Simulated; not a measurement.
# Preparing CaC2 (C2/c) as a host crystal, part 2 of 2

Before any defect goes in: CaC2 (C2/c) at rest, and how it screens a charge.

Plane-wave PAW DFT, PBEsol; relaxation of the host's cell and atoms (the session's first sound run).

So far: The structure; Host cell relaxation.

### 3. Dielectric tensors of the host

The response to a uniform electric field gives the electronic dielectric tensor.

This step: plane-wave PAW DFPT, PBEsol; dielectric tensors, Born charges and zone-centre modes of the host.

Contents of eps/input.yaml:

```yaml
crystal:
  lattice:
    - [3.2598226534, -2.0420653926, 0.0354412461]
    - [3.2598226534, 2.0420653926, 0.0354412461]
    - [-2.0969024985, 0.0, 6.9825591724]
  atoms:
    - { symbol: Ca, position: [0.1719843303, 0.8280156697, 0.75] }
    - { symbol: Ca, position: [0.8280156697, 0.1719843303, 0.25] }
    - { symbol: C, position: [0.4247771095, 0.1453926955, 0.5607629419] }
    - { symbol: C, position: [0.8546073045, 0.5752228905, 0.9392370581] }
    - { symbol: C, position: [0.1453926955, 0.4247771095, 0.0607629419] }
    - { symbol: C, position: [0.5752228905, 0.8546073045, 0.4392370581] }
basis:
  ecutwfc: 420
hamiltonian:
  xc: pbesol
kpoints:
  mp_grid: { grid: [7, 7, 4] }
scf:
  occupations: { method: fixed }
  max_iter: 100
phonons:
  method: dfpt
  dielectric: true
  rigid_motions: translations
```

Run with:

```bash
dft run input.yaml --threads 2 --pin off --max-ram 3768MiB --backend cpu --events-out ev --progress --plain --runs-dir out
```

Numbers of over 12 decimals in the logs are rounded to 6 here.

The program printed:

```text
[...]
Crystal: 6 atoms, lattice volume = 93.266 Å³
Basis set: ecut = 420 eV, 1839 PW (Γ), exchange–correlation on 54×54×100 points (8 copies of the dense FFT grid, shifted against one another)
Bands: 24, of which v1, the nominal top of the filled ones, is band 18 counted from 1 (17 counted from 0)
Symmetry: 4 space group operations
k-points: 99 of 196 (irreducible under 1 space group operation, time reversal used)
[...]
SCF iter   1: F=—  HF=-4573.822442 eV  |F-HF|=—  |Δ(HF+E_count)|=         —  Δρ=6.41e-3  dr2=4.72e-2  ethr=1.77e-3  ⟨swp⟩=4.2  Hψ=9707  notcnv=0  defer=300
[...]
SCF iter   8: F=-4573.810882 eV  HF=-4573.810882 eV  |F-HF|=1.82e-11  |Δ(HF+E_count)|=  2.43e-10  Δρ=2.95e-7  dr2=7.31e-11  ethr=1.00e-12  ⟨swp⟩=15.6  Hψ=19269  notcnv=0
SCF 1 converged in 8 iterations: F = -4573.810882 eV  dr2 = 7.31e-11
[...]
NSCF: frozen V_eff on 9 k-points
DFPT response loops at Γ: preconditioner auto → Resta (q_TF=auto, 2.328 Å⁻¹)  ε∞=5.6 (no band partly filled); β = 1.00, the filter's whole step (`scf.mixing.beta` (0.50) is not read by the response loops at its default; [...]
── the response to a field inside a basis, on 8×8×4 k-points: an SCF that follows is theirs, and a resumed run solves both again ──
Bands: 19, of which v1, the nominal top of the filled ones, is band 18 counted from 1 (17 counted from 0)
k-points: 72 of 256
[...]
Eigensolver: Dense (72 Hₖ)
SCF iter   1: F=—  HF=-4573.804993 eV  |F-HF|=—  |Δ(HF+E_count)|=         —  Δρ=1.79e-4  dr2=6.25e-6  ethr=1.00e-1
[...]
SCF iter   3: F=-4573.805001 eV  HF=-4573.805001 eV  |F-HF|=3.89e-8  |Δ(HF+E_count)|=   2.37e-6  Δρ=1.14e-5  dr2=3.06e-8  ethr=4.16e-9
SCF 1 converged in 3 iterations: F = -4573.805001 eV  dr2 = 3.06e-8
[...]
SCF converged after 8 iterations
Free energy (F): -4573.810882 eV
[...]
Internal energy: -4573.810882 eV  (E = F + TS)
E sigma→0 (E₀):  -4573.810882 eV
Fermi energy:    4.607570 eV
[...]
--- Band table (eV; the first three rows and the last of 99) ---
[...]
[... further k-points left out ...]
--- Phonons (Γ-DFPT): 6 representative perturbations + reference, on 99 of 196 k-points (Σ response iterations 18) ---
  k mesh reduced under 1 symmetry operation, with k and −k counted as one. Each operation leaves every solved perturbation unchanged. A smaller set is not considered because the run solves the response to a homogeneous field
  ASR residual: 3.918e-5 → 0.000e0 eV/Å²; symmetrization residual: 7.716e-7 eV/Å²
  ASR residual per site (eV/Å²): 3.92e-5 3.92e-5 3.50e-5 3.50e-5 3.50e-5 3.50e-5
  Γ frequencies (cm⁻¹): 0.00 0.00 0.00 87.61 175.23 197.55 227.79 240.99 246.92 251.33 259.99 289.26 294.71 309.91 330.15 346.34 1877.94 1879.87
  ε∞ (high-frequency dielectric tensor):
        3.826572     0.000000     0.137875
        0.000000     4.300853     0.000000
        0.137875     0.000000     4.202228
  ε⁰ (static dielectric tensor: ions relaxed, cell fixed):
        9.281301     0.000000    -0.368181
        0.000000     8.718793    -0.000000
       -0.368181    -0.000000     9.729660
  ε⁰ − ε∞ (ionic part):
        5.454729     0.000000    -0.506056
        0.000000     4.417941    -0.000000
       -0.506056    -0.000000     5.527433
  softest optical mode at Γ: 87.61 cm⁻¹; the repairs (sum rule, projections) moved no ω² at Γ by more than (1.27 cm⁻¹)²
  Born effective charges Z* (e; rows j = field, columns β = displacement):
    site 0:
         2.28445    0.00000    0.03440
         0.00000    2.23400    0.00000
        -0.08679    0.00000    2.30533
    site 1:
         2.28445    0.00000    0.03440
         0.00000    2.23400    0.00000
        -0.08679    0.00000    2.30533
    site 2:
        -1.14222    0.01667   -0.01720
         0.05949   -1.11700    0.10613
         0.04340    0.03473   -1.15267
    site 3:
        -1.14222   -0.01667   -0.01720
        -0.05949   -1.11700   -0.10613
         0.04340   -0.03473   -1.15267
    site 4:
        -1.14222   -0.01667   -0.01720
        -0.05949   -1.11700   -0.10613
         0.04340   -0.03473   -1.15267
    site 5:
        -1.14222    0.01667   -0.01720
         0.05949   -1.11700    0.10613
         0.04340    0.03473   -1.15267
  Z* charge neutrality: 2.261e-3 e pre-enforcement
  solved inside a basis spanned on kpoints, on 8×8×4 k-points, its susceptibility summed on 12×12×6: ε∞ is read to err by 1.1e-2, Z* by 1.2e-2 e (field_mesh: kpoints solves on kpoints); Z* is corrected for what the basis lacks
  optical modes at Γ without the LO–TO term, one row a degenerate level:
      ω (cm⁻¹)  modes    IR ((D/Å)²/amu)
         87.61      1             0.0000
        175.23      1             0.0000
        197.55      1             0.0000
        227.79      1             4.6314
        240.99      1             2.2651
        246.92      1             0.0000
        251.33      1            16.5135
        259.99      1             0.0000
        289.26      1            11.9753
        294.71      1            11.2525
        309.91      1             0.0000
        330.15      1             1.2056
        346.34      1             0.0000
       1877.94      1             0.0000
       1879.87      1             0.0000
  optical modes at Γ + LO–TO along q̂ = [1.0000, 0.0000, 0.0000]:
      ω (cm⁻¹)  modes    IR ((D/Å)²/amu)
         87.61      1             0.0000
        175.23      1             0.0000
        197.55      1             0.0000
        230.72      1             5.1928
        240.99      1             2.2651
        246.92      1             0.0000
        259.99      1             0.0000
        278.93      1            11.3956
        289.26      1            11.9753
        309.91      1             0.0000
        330.15      1             1.2056
        346.34      1             0.0000
        408.32      1            15.8090
       1877.94      1             0.0000
       1879.87      1             0.0000
  optical modes at Γ + LO–TO along q̂ = [0.0000, 1.0000, 0.0000]:
      ω (cm⁻¹)  modes    IR ((D/Å)²/amu)
         87.61      1             0.0000
        175.23      1             0.0000
        197.55      1             0.0000
        227.79      1             4.6314
        246.92      1             0.0000
        247.22      1             0.1317
        251.33      1            16.5135
        259.99      1             0.0000
        294.71      1            11.2525
        309.91      1             0.0000
        325.51      1             0.2275
        346.34      1             0.0000
        407.18      1            15.0867
       1877.94      1             0.0000
       1879.87      1             0.0000
  optical modes at Γ + LO–TO along q̂ = [0.0000, 0.0000, 1.0000]:
      ω (cm⁻¹)  modes    IR ((D/Å)²/amu)
         87.61      1             0.0000
        175.23      1             0.0000
        197.55      1             0.0000
        233.17      1             4.8330
        240.99      1             2.2651
        246.92      1             0.0000
        259.99      1             0.0000
        273.98      1            11.5296
        289.26      1            11.9753
        309.91      1             0.0000
        330.15      1             1.2056
        346.34      1             0.0000
        401.87      1            16.0348
       1877.94      1             0.0000
       1879.87      1             0.0000
```

The job ended after 1.7 min (2 threads of Intel Xeon Platinum 8488C (Sapphire Rapids), shared host; peak memory 1.3 GiB; 3.3 min of CPU time).

Electronic dielectric tensor:

```
3.83 0.00 0.14
0.00 4.30 0.00
0.14 0.00 4.20
```

Static dielectric tensor:

```
 9.28  0.00 -0.37
 0.00  8.72  0.00
-0.37  0.00  9.73
```

The principal values of the electronic dielectric tensor are 3.78, 4.25 and 4.30. The principal values of the static dielectric tensor are 8.72, 9.07 and 9.94.

### 4. Results

```yaml
primitive_cell_vectors_lengths: 3.847, 3.847, 7.291 Å
electronic_dielectric_constant: principal values (3.78, 4.25, 4.30)
static_dielectric_constant: principal values (8.72, 9.07, 9.94)
gap_on_the_k_mesh_of_the_response_run_pbesol: 1.90 eV
```

What this shows: From the first step to the last the energy fell by 0.025 eV, across changes of basis, and the largest move was 0.031 Å (C5 and 3 other atoms alike). The k-mesh can miss the band edges, so this gap is an upper bound at this level. All at zero temperature.

[Logs are printed without paths, hosts, clocks, repeated set-up lines and the standing remarks that a program may print on its own settings, such as how far it seeks lower states.]

[Hosts, paths, dates, database ids (printed as entryN), source tags and the programs' standing remarks are cut or masked in the printed files.]

[Runs of the host that timed out are not shown.]

[For some hosts the program warned that the k-mesh of the response run may be too coarse for force constants and the static dielectric constant; such warnings are not always shown.]
